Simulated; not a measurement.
# Optical spectrum of Lu2CF2 (model structure), level by level, part 2 of 2

How far do the settings move the optical read-outs of Lu2CF2 (model structure)? The cell was made here by substitution or stacking, whether or not such a phase is known.

DFT, PBE, plane-wave PAW, default files, scalar-relativistic, independent-particle optical response without local fields.

So far. Step 4 (Settings drawn wide): The static polarisability stays at 4.43 Å, the least direct gap stays at 1.45 eV, the onset stays at 1.45 eV and the strongest peak stays at 9.33 eV, at about the same cost. Step 5 (Coarser mesh, 6×6×1): The static polarisability hardly moves (4.433 to 4.437 Å), the least direct gap stays at 1.45 eV, the onset stays at 1.45 eV and the strongest peak stays at 9.33 eV, in 50 % of the base run's time.

### Step 6. Another setting tried

In this try the input is made faulty on purpose, to show what that does.

Contents of input.yaml:

```yaml
crystal:
  lattice:
    - [3.4793540077, 3.2e-09, 0.0]
    - [1.7396770011, 3.013208961, 0.0]
    - [0.0, 0.0, 20.03]
  atoms:
    - { symbol: Lu, position: [0.6666666667, 0.6666666667, 0.5659825011] }
    - { symbol: Lu, position: [0.3333333333, 0.3333333333, 0.4340174989] }
    - { symbol: F, position: [0.6666666667, 0.6666666667, 0.3745112026] }
    - { symbol: F, position: [0.3333333333, 0.3333333333, 0.6254887974] }
    - { symbol: C, position: [0.0, 0.0, 0.5] }
kpoints:
  mp_grid: { grid: [9, 9, 1] }
scf:
  occupations: { method: fixed }
  max_iter: 60
hamiltonian:
  xc: pbe
  pseudopotentials: { kind: paw }
output:
  optics:
    e_range: [0, 12]
    de: 0.05
    sigma: 0.1
    nscf_kmesh: { grid: [12, 12, 1] }
    bands: { spectra_wanted_up_to: 12 }
    scissors: -8.0
```

The run is started by

```console
> dft run input.yaml --threads 4 --pin off --max-ram 8192MiB --backend cpu --events-out ev --progress --plain --runs-dir out
```

Numbers of over 12 decimals in the logs are rounded to 6 here.

Output:

```text
Engine: dft, x86_64-unknown-linux-gnu
Pseudopotentials: kind: paw
Pseudopotential: Lu, paw, valence charge 25, recommended cutoff 420 eV (normal), Lu.paw
Pseudopotential: F, paw, valence charge 7, recommended cutoff 420 eV (normal), F.paw
Pseudopotential: C, paw, valence charge 4, recommended cutoff 420 eV (normal), C.paw
Functional definition: PBE
  parameter kappa = 0.804
  parameter beta = 0.066725
  exchange = pbe_x(kappa = kappa, mu = beta*pi^2/3)
  correlation = pbe_c(beta = beta)
Crystal: 5 atoms, lattice volume = 209.995 Å³
Basis set: ecut = 420 eV, 4069 PW (Γ)
Bands: 41, of which v1, the nominal top of the filled ones, is band 34 counted from 1 (33 counted from 0)
Symmetry: 12 space group operations
Space group: P-3m1 (ITA 164), of the structure as read, at distance tolerance 5.9e-5 Å
k-points: 12 of 81
Non-local potential: Lu, projectors of the file, l = 0: 3, l = 1: 2, l = 2: 2, l = 3: 3
Non-local potential: F, projectors of the file, l = 0: 2, l = 1: 2, l = 2: 1
Non-local potential: C, projectors of the file, l = 0: 2, l = 1: 2, l = 2: 1
PAW form: soft (Blöchl's): semilocal exchange-correlation on the pseudo side does not see the compensation charge
PAW one-centre angular grid: Lu, 590 points (default); XC on 64 Gauss nodes
PAW one-centre angular grid: F, 110 points (default); XC on 64 Gauss nodes
PAW one-centre angular grid: C, 110 points (default); XC on 64 Gauss nodes
Initial density: superposition of atomic densities (neutral atoms: chi_scale 0, normalization atom), corrected by the library's trained network
Initial wavefunctions: pseudopotential atomic-orbital guess
Functional: x = pbe(κ = 0.804, μ = 0.219515), c = pbe(β = 0.066725)
SCF iter   1: F=—  HF=-31338.768645 eV  |F-HF|=—  |Δ(HF+E_count)|=         —  Δρ=2.76e-3  dr2=1.08e-2  ethr=1.77e-3  ⟨swp⟩=5.7  Hψ=2040  notcnv=0  defer=49
preconditioner: auto → Resta (q_TF=auto, 2.261 Å⁻¹)  ε∞=3.1  [insulator: Δε(μ)=1.228 eV  Ē_g=14.125 eV  n_scr=44 (ndim 8)  ℏωp=20.5 eV  f_vac=0.657  ε∞_Penn≈3.1  vacuum switching on, ρ_ref=1.4e-2 e/Å³]
SCF iter   2: F=—  HF=-31338.764010 eV  |F-HF|=—  |Δ(HF+E_count)|=   4.64e-3  Δρ=1.47e-3  dr2=2.62e-3  ethr=1.59e-5  ⟨swp⟩=3.2  Hψ=1402  notcnv=0  defer=59
SCF iter   3: F=—  HF=-31338.763672 eV  |F-HF|=—  |Δ(HF+E_count)|=   3.38e-4  Δρ=6.15e-4  dr2=7.25e-4  ethr=3.86e-6  ⟨swp⟩=3.2  Hψ=986  notcnv=0  defer=59
SCF iter   4: F=—  HF=-31338.763242 eV  |F-HF|=—  |Δ(HF+E_count)|=   4.30e-4  Δρ=1.50e-4  dr2=4.56e-5  ethr=1.07e-6  ⟨swp⟩=3.0  Hψ=1182  notcnv=0  defer=59
SCF iter   5: F=—  HF=-31338.763227 eV  |F-HF|=—  |Δ(HF+E_count)|=   1.45e-5  Δρ=7.58e-5  dr2=9.99e-6  ethr=6.71e-8  ⟨swp⟩=3.2  Hψ=1202  notcnv=0  defer=59
[...]
SCF iter  10: F=—  HF=-31338.763328 eV  |F-HF|=—  |Δ(HF+E_count)|=   1.18e-9  Δρ=3.21e-7  dr2=1.25e-10  ethr=8.00e-12  ⟨swp⟩=2.3  Hψ=865  notcnv=0  defer=43
SCF iter  11: F=—  HF=-31338.763328 eV  |F-HF|=—  |Δ(HF+E_count)|=  1.38e-10  Δρ=1.09e-7  dr2=1.61e-11  ethr=1.00e-12  ⟨swp⟩=2.1  Hψ=766  notcnv=0  defer=43
SCF iter  12: F=-31338.763328 eV  HF=-31338.763328 eV  |F-HF|=2.55e-11  |Δ(HF+E_count)|=  3.64e-11  Δρ=2.29e-8  dr2=9.57e-13  ethr=1.00e-12  ⟨swp⟩=13.5  Hψ=2826  notcnv=0
SCF 1 converged in 12 iterations: F = -31338.763328 eV  dr2 = 9.57e-13
[...]
NSCF: frozen V_eff on 19 k-points
WARN: output.optics: the band pass at 110 bands failed: optics analysis refused: output.optics.scissors = -8 eV cannot be applied: the least direct gap is 1.445560 eV, at k = (0.000000, -0.500000, 0.000000) in fractional coordinates (k-point 6, solve channel 0, both counted from 0), and the shift would move that transition to zero photon energy or below. Give a shift above -1.445560 eV, or none. The run goes on with spectra that are summed over 41 bands without it; where that sum gives spectra that were to be completed, the notice optics_band_completion says what they give
NSCF: frozen V_eff on 19 k-points
WARN: output.optics: not made: optics analysis refused: output.optics.scissors = -8 eV cannot be applied: the least direct gap is 1.445560 eV, at k = (0.000000, -0.500000, 0.000000) in fractional coordinates (k-point 6, solve channel 0, both counted from 0), and the shift would move that transition to zero photon energy or below. Give a shift above -1.445560 eV, or none. The run goes on to what it still can, and will not end as completed
SCF converged after 12 iterations
Free energy (F): -31338.763328 eV
Harris-Foulkes:  -31338.763328 eV  (|F-HF|=2.55e-11)
Internal energy: -31338.763328 eV  (E = F + TS)
E sigma→0 (E₀):  -31338.763328 eV
Fermi energy:    1.533698 eV
--- Per-component energies (eV) ---
  E_band       = -721.177782
  E_kinetic    = 1341.595611
  E_local      = -81689.549985  (includes V_loc(G=0)·N_el)
  E_nonlocal   = 1325.367845
  E_hartree    = 39259.334016
  E_xc         = -647.136544
  E_vxc        = -784.765778  (∫ρ·V_xc dr)
  E_paw        = -15247.767480  (= ΣΔE_a)
  E_vpaw       = 567.502329  (= ΣTr[D̂ρ^β])
  E_aug_tail   = 0.004239  (compensation charges beyond the density's cutoff)
  E_ewald      = 24319.388969
  E_smearing   = -0.000000  (= −TS)
  E_closure    = -0.000000  (closes the sum)
  Σ components = -31338.763328   (vs F -31338.763328, Δ=0.00e0)
--- Band table (eV; the first three rows and the last of 12) ---
  k-point 0: bands = [... 30 lower, -1.9917, -0.2311, 1.5337, 1.5337, 4.2334, 4.5511, 5.0102, 5.0102, ... 3 higher]
  k-point 1: bands = [... 30 lower, -1.9862, -0.0902, 1.0711, 1.4729, 4.3881, 4.5092, 4.8829, 5.2791, ... 3 higher]
  k-point 2: bands = [... 30 lower, -1.9941, 0.1606, 0.3393, 1.3610, 3.7474, 4.8810, 5.2844, 5.7475, ... 3 higher]
  k-point 11: bands = [... 30 lower, -2.1014, -0.1707, -0.1707, 0.7289, 4.8690, 5.8553, 5.8553, 6.7759, ... 3 higher]
Error: optics analysis refused: output.optics.scissors = -8 eV cannot be applied: the least direct gap is 1.445560 eV, at k = (0.000000, -0.500000, 0.000000) in fractional coordinates (k-point 6, solve channel 0, both counted from 0), and the shift would move that transition to zero photon energy or below. Give a shift above -1.445560 eV, or none
```

Run time: 5.1 s. Hardware: 4 threads of Intel Xeon 6975P-C (Granite Rapids), shared host; peak memory 0.76 GiB.

The run ended with an error after its SCF cycle had converged; no result of it is taken.

The program's message: “Error: optics analysis refused: output.optics.scissors = -8 eV cannot be applied: the least direct gap is 1.445560 eV, at k = (0.000000, -0.500000, 0.000000) in fractional coordinates (k-point 6, solv …”

The fault put into the input: a negative scissors shift larger than the direct gap (output.optics.scissors = -8.0).

The cure is to go back to the base run's input.

### Step 7. Functional r2SCAN

r2SCAN is a meta-GGA; through the kinetic-energy density it tends to open gaps somewhat over a GGA.

This step: DFT, r2SCAN, plane-wave PAW, default files, scalar-relativistic, independent-particle optical response without local fields.

input.yaml, as its differences from that of step 6:

```diff
@@ -15,5 +15,4 @@
   occupations: { method: fixed }
-  max_iter: 60
 hamiltonian:
-  xc: pbe
+  xc: r2scan
   pseudopotentials: { kind: paw }
@@ -26,2 +25 @@
     bands: { spectra_wanted_up_to: 12 }
-    scissors: -8.0
```

Output:

```text
[...]
Crystal: 5 atoms, lattice volume = 209.995 Å³
Basis set: ecut = 500 eV, 5365 PW (Γ), exchange–correlation on 108×108×600 points (64 copies of the dense FFT grid, shifted against one another)
Bands: 41, of which v1, the nominal top of the filled ones, is band 34 counted from 1 (33 counted from 0)
[...]
k-points: 12 of 81
[...]
SCF 1 converged in 12 iterations: F = -31365.867575 eV  dr2 = 2.28e-12
[...]
SCF converged after 12 iterations
Free energy (F): -31365.867575 eV
[...]
Fermi energy:    1.427898 eV
[...]
(head of the table of spectra)
# eps_inf(xx yy zz) = 3.261576 3.261576 2.491977
# eps_inf_bands = all
# eps_inf_summed_bands(xx yy zz) = 3.190217 3.190217 2.416252
# eps_inf_completed(xx yy zz) = 3.261576 3.261576 2.491977
# k_sum = mesh_cells
# eps2_relative_error = 0.0008
# eps_inf_relative_error = 0.0039
# f_sum_n_eff(xx yy zz) = 26.867535 26.867535 26.361034 of n_electrons = 68.000000
# f_sum_n_eff_momentum_only(xx yy zz) = 23.066047 23.066047 22.700250
# n_bands = 70
# n_bands_set_by = photon_energy
# valid_up_to_ev = 16.966971
# evaluated_top_ev = 78.300000
# all_electron_strengths = true
# band_completion = completed
# lanczos_steps = 11
# wanted_up_to_ev = 12.000000
# change_inside_cells = 0.0007 (estimated)
```

It took 29 s on 4 threads; peak memory 1.6 GiB.

Numbers from this step:

| Item | Value |
| --- | --- |
| static polarisability along x | 3.605 Å |
| onset (0.5 % absorbance, or the direct gap if higher) | 1.750 eV |
| strongest absorbance peak | 9.867 eV |
| peak absorbance | 19.25 % |
| least direct gap on the mesh | 1.750 eV |
| bands summed | 70 |
| spectra valid up to | 16.97 eV |
| program's estimate of the k-sum error in Im epsilon | 0.08 % |
| electrons in the f-sum | 26.87 |

The absorbance of the free sheet has structure finer than the step of the table below, so its rows give means over 0.5 eV, whole bins alone (the curve runs from 0 to 12 eV). Peaks (eV: height): base run 2.90: 6.90, 3.50: 6.74, 6.85: 14.9, 9.35: 19.2; functional r2SCAN 3.30: 6.55, 3.85: 6.93, 7.60: 14.5, 9.85: 19.2.

The runs together. The absorbance of the free sheet by photon energy; means over each step:

```
photon energy (eV)  base run (%)  functional r2SCAN (%)
               1.0       0.00117                      0
               1.5          4.11                  0.412
               2.0          5.44                   5.72
               2.5          5.00                   5.13
               3.0          5.05                   5.01
               3.5          5.03                   4.39
               4.0          3.35                   5.13
               4.5          3.02                   3.18
               5.0          4.97                   2.96
               5.5          4.90                   4.93
               6.0          6.39                   5.24
               6.5          6.40                   6.54
               7.0          13.0                   6.78
               7.5          11.3                   13.2
               8.0          10.6                   11.6
               8.5          9.21                   10.3
               9.0          14.4                   8.77
               9.5          15.9                   12.8
              10.0          11.8                   15.9
              10.5          11.9                   12.1
              11.0          10.1                   11.4
              11.5          8.05                   10.3
```

The static polarisability goes from 4.43 to 3.60 Å, the least direct gap goes from 1.45 to 1.75 eV, the onset goes from 1.45 to 1.75 eV and the strongest peak goes from 9.33 to 9.87 eV, at 1.8 times the base run's time.

### Step 8. Sum at the mesh points, 12×12×1

How good is the plain sum over mesh points?

This step: DFT, PBE, plane-wave PAW, default files, scalar-relativistic, independent-particle optical response without local fields.

input.yaml, as its differences from that of step 7:

```diff
@@ -16,3 +16,3 @@
 hamiltonian:
-  xc: r2scan
+  xc: pbe
   pseudopotentials: { kind: paw }
@@ -24,2 +24,3 @@
     nscf_kmesh: { grid: [12, 12, 1] }
+    kdotp_interpolation: "off"
     bands: { spectra_wanted_up_to: 12 }
```

Output:

```text
[...]
Crystal: 5 atoms, lattice volume = 209.995 Å³
Basis set: ecut = 420 eV, 4069 PW (Γ)
Bands: 41, of which v1, the nominal top of the filled ones, is band 34 counted from 1 (33 counted from 0)
[...]
k-points: 12 of 81
[...]
SCF 1 converged in 12 iterations: F = -31338.763328 eV  dr2 = 9.57e-13
[...]
SCF converged after 12 iterations
Free energy (F): -31338.763328 eV
[...]
Fermi energy:    1.533698 eV
[...]
(head of the table of spectra)
# eps_inf(xx yy zz) = 3.824594 3.824594 2.672679
# eps_inf_bands = all
# eps_inf_summed_bands(xx yy zz) = 3.755009 3.755009 2.599888
# eps_inf_completed(xx yy zz) = 3.824594 3.824594 2.672679
# k_sum = mesh_points (output.optics.kdotp_interpolation: off)
# eps_inf_relative_error = 0.0173
# f_sum_n_eff(xx yy zz) = 26.265894 26.265894 25.901053 of n_electrons = 68.000000
# f_sum_n_eff_momentum_only(xx yy zz) = 24.311431 24.311431 24.031880
# n_bands = 71
# n_bands_set_by = photon_energy
# valid_up_to_ev = 16.393624
# evaluated_top_ev = 75.950000
# all_electron_strengths = true
# band_completion = completed
# lanczos_steps = 10
# wanted_up_to_ev = 12.000000
```

It took 7.2 s on 4 threads; peak memory 0.83 GiB; 26 s of CPU time.

This step gave:

* static polarisability along x: 4.502 Å
* least direct gap on the mesh: 1.446 eV
* bands summed: 71
* spectra valid up to: 16.39 eV
* electrons in the f-sum: 26.27

The sum runs over mesh points 0.17 Å⁻¹ apart with no interpolation, so peaks are partly noise of the mesh and static values carry its error.

The absorbance of the free sheet has structure finer than the step of the table below, so its rows give means over 0.5 eV, whole bins alone (the curve runs from 0 to 12 eV). Peaks (eV: height): base run 2.90: 6.90, 3.50: 6.74, 6.85: 14.9, 9.35: 19.2; sum at the mesh points, 12×12×1 6.85: 13.8, 7.15: 16.2, 7.55: 12.0, 9.35: 20.1, 10.15: 15.0, 10.65: 14.5, 11.00: 11.6.

The runs together. Absorbance of the free sheet against photon energy; means over each step:

```csv
photon energy (eV),base run (%),"sum at the mesh points, 12×12×1 (%)"
0.5,0,0
1.0,0.00117,0.00467
1.5,4.11,4.15
2.0,5.44,5.67
2.5,5.00,4.94
3.0,5.05,4.75
3.5,5.03,5.33
4.0,3.35,3.38
4.5,3.02,2.55
5.0,4.97,5.13
5.5,4.90,4.67
6.0,6.39,6.84
6.5,6.40,6.44
7.0,13.0,13.1
7.5,11.3,11.0
8.0,10.6,10.4
8.5,9.21,9.38
9.0,14.4,14.1
9.5,15.9,16.2
10.0,11.8,12.2
10.5,11.9,11.6
11.0,10.1,9.57
11.5,8.05,8.31
```

The static polarisability goes from 4.43 to 4.50 Å and the least direct gap stays at 1.45 eV, in 46 % of the base run's time.

### Step 9. Cost and result

Missteps, static runs and runs along another axis are left out of this table.

Times are for 4 threads of Intel Xeon 6975P-C (Granite Rapids), shared host. The runs compared:

```
no.                                                run  static polarisability along x (Å)  least direct gap on the mesh (eV)   time  memory (GiB)
  1                                           spectrum                              4.433                              1.446   16 s           1.2
  2                                settings drawn wide                              4.433                              1.446   17 s           1.1
  3                                coarser mesh, 6×6×1                              4.437                              1.446  7.8 s          0.99
  4                                  functional r2SCAN                              3.605                              1.750   29 s           1.6
  5  sum at the mesh points, 12×12×1 (k not converged)                              4.502                              1.446  7.2 s          0.83
```

### Step 10. Outcome

```json
{
 "static polarisability along x": "4.43 Å",
 "onset (0.5 % absorbance, or the direct gap if higher)": "1.45 eV",
 "strongest absorbance peak": "9.33 eV",
 "peak absorbance": "19.3 %"
}
```

In words: The static polarisability, missteps apart, moves most in “functional r2SCAN” (-19 %) and “sum at the mesh points, 12×12×1” (+2 %). It changes by under 1 % in “coarser mesh, 6×6×1” and “settings drawn wide”. Lines 0.1 eV wide carry a tail of absorption under the direct gap, past the threshold already at 1.34 eV. Across the runs of step 9 the static polarisability along x runs from 3.60 Å (functional r2SCAN) to 4.50 Å (sum at the mesh points, 12×12×1 (k not converged)), while the wall time spans a factor of 4.0. Excitons and phonon-assisted transitions are missing, and so are local fields; PBE gaps are as a rule too small, which pulls the onset down and the polarisability up. In the base run ε includes the program's bounded estimate of what the bands above those summed add. Spin-orbit coupling is left out although heavy atoms are present. In the base run the cell is 20.0 Å high, and the in-plane polarisability is (ε − 1) times that height over 4π; a run in another cell uses its own height.

[Logs are printed without paths, hosts, clocks, repeated set-up lines and the standing remarks that a program may print on its own settings, such as how far it seeks lower states.]

[Hosts, paths, dates, database ids (printed as entryN), source tags and the programs' standing remarks are cut or masked in the printed files.]
